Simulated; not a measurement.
# Where Sr_Al puts its levels in the gap of Al2O3 (R-3c)

Wanted: the transition levels of a substitutional impurity in Al2O3 (R-3c), from a cell of 80 host atoms with 1 Al taken out and 1 Sr put in.

Method: place-levels on PBEsol runs: charge-transition levels and formation energies with image-charge correction and potential alignment at the atomic sites; PAW set soft_1.

Experimental background.

For Al2O3, alpha (corundum) (high-purity reference sample), “Multi-petahertz electron interference in Cr:Al2O3 solid-state material” (2018, pmc:5906618) quotes earlier work: band gap (optical band gap of host from absorption) 8.7 eV [literature value quoted for a high-purity sample; optical absorption edge, temperature …].

## (1) The starting structure

The cell holds 80 atoms: 31 Al, 1 Sr and 48 O. Its edges and angles: a = 10.278 Å, b = 10.278 Å, c = 10.278 Å, α = 55.3°, β = 55.3°, γ = 55.3°. It derives from Al2O3 (space group R-3c). Nearest the centre at fractional (0.426, 0.426, 0.426): Sr2 at 0.00 Å, O49 at 1.86 Å, O20 at 1.86 Å, O26 at 1.86 Å, O47 at 1.97 Å, O25 at 1.97 Å, O18 at 1.97 Å, Al1 at 2.66 Å.

The host's dielectric constants go in as inputs: (3.29, 3.29, 3.26) for the electrons alone, (9.66, 9.66, 11.75) with the ions, from a response run on this crystal (DFPT, PBEsol) at that run's own cell.

The cell's shortest repeat is 9.5 Å.

## (2) What was run first

Levels follow from differences of total energies between charge states, each relaxed by itself.

Each atom starts 0.05 Å or so off its site in a random direction: a symmetric start keeps its symmetry, and would miss off-centre moves and Jahn–Teller distortions. Forces are taken at one point at (¼, ¼, ¼). The cell holds 1 electron more than the neutral one, with a uniform background that keeps it neutral on the whole.

The sampling was tested on the host first: at the k-points planned (1x1x1 shifted 0.25 0.25 0.25) its energy lies 0.004 eV an atom from the dense-mesh value, under the bound of 0.02 eV set for this test; that bounds the host's error, not the defect's.

One state's input; the others differ in charge, spin, start and seed, and in occupations where the table says so.

qm1.relax/input.yaml reads:

```yaml
crystal:
  lattice:
    - [4.77330533, 2.75586912, 8.67524507]
    - [-4.77330533, 2.75586912, 8.67524507]
    - [0.0, -5.51173823, 8.67524507]
  atoms:
    - { symbol: Al, position: [0.3239766, 0.3239766, 0.3239766] }
    - { symbol: Sr, position: [0.4260234, 0.4260234, 0.4260234] }
[... 8 atom lines left out ...]
    - { symbol: Al, position: [0.3239766, 0.3239766, 0.8239766] }
[... 4 atom lines left out ...]
    - { symbol: O, position: [0.47208415, 0.125, 0.77791585] }
[... 1 atom line left out ...]
    - { symbol: O, position: [0.375, 0.22208415, 0.52791585] }
[... 1 atom line left out ...]
    - { symbol: O, position: [0.27791585, 0.47208415, 0.625] }
    - { symbol: Al, position: [0.3239766, 0.8239766, 0.3239766] }
[... 3 atom lines left out ...]
    - { symbol: O, position: [0.22208415, 0.52791585, 0.375] }
    - { symbol: O, position: [0.47208415, 0.625, 0.27791585] }
[... 2 atom lines left out ...]
    - { symbol: O, position: [0.125, 0.77791585, 0.47208415] }
[... 3 atom lines left out ...]
    - { symbol: Al, position: [0.0739766, 0.5739766, 0.5739766] }
[... 4 atom lines left out ...]
    - { symbol: O, position: [0.375, 0.72208415, 0.52791585] }
[... 2 atom lines left out ...]
    - { symbol: Al, position: [0.8239766, 0.3239766, 0.3239766] }
[... 5 atom lines left out ...]
    - { symbol: O, position: [0.52791585, 0.375, 0.22208415] }
[... 1 atom line left out ...]
    - { symbol: O, position: [0.625, 0.27791585, 0.47208415] }
    - { symbol: O, position: [0.77791585, 0.47208415, 0.125] }
[... 2 atom lines left out ...]
    - { symbol: Al, position: [0.5739766, 0.0739766, 0.5739766] }
[... 3 atom lines left out ...]
    - { symbol: O, position: [0.52791585, 0.375, 0.72208415] }
[... 5 atom lines left out ...]
    - { symbol: Al, position: [0.5739766, 0.5739766, 0.0739766] }
[... 1 atom line left out ...]
    - { symbol: O, position: [0.72208415, 0.52791585, 0.375] }
[... 14 atom lines left out ...]
    - { symbol: O, position: [0.77791585, 0.97208415, 0.625] }
  host:
    repeats: [2, 2, 2]
    atoms:
      - { symbol: Al, position: [0.6479532, 0.6479532, 0.6479532] }
      - { symbol: Al, position: [0.8520468, 0.8520468, 0.8520468] }
      # ... 8 more atoms of the perfect host
total_charge: -1
basis:
  ecutwfc: 420
  xc_grid: 2
hamiltonian:
  xc: pbesol
  pseudopotentials: { kind: paw, paw: { folder: soft_1 }, xc_functional: pbe }
kpoints:
  mp_grid: { grid: [1, 1, 1], shift: [0.25, 0.25, 0.25] }
scf:
  occupations: { method: fixed }
  max_iter: 100
output:
  forces: true
  charged_corrections:
    epsilon: [3.29, 3.29, 3.26]
    static_epsilon: [9.66, 9.66, 11.75]
    defect_position: [0.426023, 0.426023, 0.426023]
relax:
  f_tol: 0.02
  max_steps: 80
  random_displacement: { amplitude: 0.05, seed: 2352 }
checkpoint:
  write: "../qm1.relax.run"
  compress: false
  write_wavefunctions: true
  write_every: 100000
```

On the command line:

```bash
$ dft run input.yaml --threads 4 --pin off --max-ram 7536MiB --backend cpu --events-out ev --progress --plain --runs-dir out
```

The relaxed structure is kept and the sampling changed to a 2×2×2 shifted mesh.

The run of this state that the levels use, under PBEsol:

qm1.point/input.yaml reads:

```yaml
crystal:
  checkpoint: "../qm1.relax.run"
  host: checkpoint
total_charge: -1
basis:
  ecutwfc: 420
  xc_grid: 2
hamiltonian:
  xc: pbesol
  pseudopotentials: { kind: paw, paw: { folder: soft_1 }, xc_functional: pbe }
kpoints:
  mp_grid: { grid: [2, 2, 2], shift: [0.5, 0.5, 0.5] }
scf:
  occupations: { method: fermi_dirac, width: 0.01 }
  max_iter: 100
output:
  forces: true
  eigenvalues: true
  charged_corrections:
    epsilon: [3.29, 3.29, 3.26]
    static_epsilon: [9.66, 9.66, 11.75]
    defect_position: [0.426023, 0.426023, 0.426023]
  eigenstates: { localisation: true }
  populations: true
  band_densities: [{ bands: [v1, v1] }, { bands: [c1, c1] }]
  write_density: true
  write_potential: true
  volumetric_format: npy
  elf: true
checkpoint:
  read: "../qm1.relax.run"
  write: "../qm1.point.run"
  compress: false
  write_wavefunctions: false
  write_every: 100000
```

On the command line:

```bash
$ dft run input.yaml --threads 4 --pin off --max-ram 7536MiB --backend cpu --events-out ev --progress --plain --runs-dir out
```

Relaxations under PBEsol at one point at (¼, ¼, ¼); times on 4 threads of Arm Neoverse V1, shared host:

| charge | moment (μB) | occupations | outcome | steps | largest displacement against the far atoms (Å) | time |
| --- | --- | --- | --- | --- | --- | --- |
| −1 | 0 | fixed | converged | 6 | 0.48 | 60 s |
| 0 | 1 | fixed | converged | 19 | 0.51 | 7.8 min |
| +1 | 0 | fixed | converged | 7 | 0.46 | 2.3 min |
| +1 | 2 | fixed | converged | 9 | 0.48 | 4.9 min |

Single points under PBEsol at a 2×2×2 shifted mesh; times on 4 threads of Arm Neoverse V1, shared host:

| charge | moment (μB) | occupations | outcome | time |
| --- | --- | --- | --- | --- |
| −1 | 0 | fermi-dirac | converged | 79 s |
| 0 | 1 | fermi-dirac | converged | 3.2 min |
| +1 | 0 | fermi-dirac | converged | 73 s |
| +1 | 2 | fermi-dirac | converged | 2.5 min |

Distances (Å) from Sr2 to the nearest atoms after relaxation with PBEsol:

| charge | moment (μB) | 1. | 2. | 3. | 4. | 5. | 6. |
| --- | --- | --- | --- | --- | --- | --- | --- |
| −1 | 0 | O 2.14 | O 2.14 | O 2.14 | O 2.45 | O 2.45 | O 2.45 |
| 0 | 1 | O 2.14 | O 2.15 | O 2.15 | O 2.42 | O 2.43 | O 2.47 |
| +1 | 0 | O 2.15 | O 2.15 | O 2.15 | O 2.41 | O 2.42 | O 2.42 |
| +1 | 2 | O 2.16 | O 2.16 | O 2.16 | O 2.42 | O 2.42 | O 2.42 |

## (3) Placing the levels, PBEsol

A charged cell interacts with its images and the background, and its potential has another zero than the host's. place-levels removes the first by a point-charge model, screened by the static dielectric constant since the ions have relaxed around the charge, and the second by comparing potentials at atoms far from the defect.

The host is a run of the defect-free crystal in the same cutoffs, grids and k-points, so that basis and sampling errors cancel in part in the differences. The host is run in a cell of 10 atoms on a matching mesh. Its band edges are searched through the zone by a band path, so the gap is smaller than, or equal to, that on the mesh. Chemical potentials are energies per atom of Al (fcc) and Sr (fcc), run with the same functional and cutoff.

levels.point.yaml reads:

```yaml
host:
  run: host.point.run
states: [qm1.point.run, q0_M1.point.run, qp1.point.run, qp1_M2.point.run]
geometry_from:
  qm1.point.run: qm1.relax.run
  q0_M1.point.run: q0_M1.relax.run
  qp1.point.run: qp1.relax.run
  qp1_M2.point.run: qp1_M2.relax.run
  host.point.run: host.relax.run
chemical_potentials:
  Al:
    energy: -524.554572
    dataset: <sha256 of the dataset>
  Sr:
    energy: -3492.234176
    dataset: "<sha256 of the dataset>"
epsilon: [3.29, 3.29, 3.26]
static_epsilon: [9.66, 9.66, 11.75]
vertical:
  - { from: qm1.point.run, to: qm1.point_neutral.run }
  - { from: qp1.point.run, to: qp1.point_neutral.run }
  - { from: qp1_M2.point.run, to: qp1_M2.point_neutral.run }
```

On the command line:

```bash
$ dft place-levels levels.point.yaml -- --threads 4 --pin off --max-ram 7536MiB
```

It took 0.51 s on 4 threads of Arm Neoverse V1, shared host.

Planned after this: effect of the sampling.

Q: Predict the gap of the host and level (plus 1/0).

Of the charges placed (−1, 0 and +1), the lowest changes at 0.27 eV (+1/0) and 0.89 eV (0/−1) above the valence top, in a gap of 6.04 eV. (+1/0) lies nearer to a band edge than the share of the finite-size correction in it (0.40 eV), and that correction holds for a localised charge alone. Charges above +1 and below −1 were not placed, so these runs say nothing of levels that involve them.

- gap of the host: 6.04 eV (PBEsol)
- level (plus 1/0): 0.27 eV above the valence top
- level (0/minus 1): 0.89 eV above the valence top
- lowest of the charges placed, just above the valence top (0.02 eV): +1
- lowest of the charges placed, just below the conduction bottom (0.02 eV): −1
- lowest formation energy at mid-gap of the charges run, elemental references: 4.18 eV

States placed: +1 at 2 μB and 0 μB; 0 at 1 μB; −1 at 0 μB. Other spin states or structures, where not listed, weren't placed. Sr is taken at its element; compounds, which aren't counted here, bound the chemical potentials and would shift these formation energies. Going from one point at (¼, ¼, ¼) to a 2×2×2 shifted mesh moves the levels that carry no band-filling term by up to 0.13 eV and formation energies against the elements by up to 0.22 eV. The program doubts the alignment of potentials for at least one state, a sign that the cell is small. What this leaves open: PBEsol makes the gap too small and tends to spread out bound carriers; where a gas molecule sets a chemical potential or the host's formation energy, its binding is uncorrected; force components of up to 0.23 eV/Å remain in a run at the final settings.

Comparison with the measured values:

| quantity | measured | PBEsol |
| --- | --- | --- |
| band gap (least gap of the host; the measured gap is an optical one, which needn't be the least gap) (eV) | 8.7 | 6.04 (-2.66 eV) |

Measured values from pmc:5906618 (2018).

How well it matches: The band gap is off by -2.66 eV: a clear miss. Local and semilocal functionals usually give gaps below the measured ones. An optical gap can lie under the band gap by the exciton's binding. Zero-point and thermal motion shift the measured gap.

[Logs are printed without paths, hosts, clocks, repeated set-up lines and the standing remarks that a program may print on its own settings, such as how far it seeks lower states.]

[Hosts, paths, dates, database ids (printed as entryN), source tags and the programs' standing remarks are cut or masked in the printed files.]

[Where a table of states has a column of steps, it counts the stored structures, which are thinned; the runs took as many ionic steps or more.]

[A defect's name tells the site on which it was built; relaxed atoms can leave that site.]

[For some hosts the program warned that the k-mesh of the response run may be too coarse for force constants and the static dielectric constant; such warnings are not shown here.]
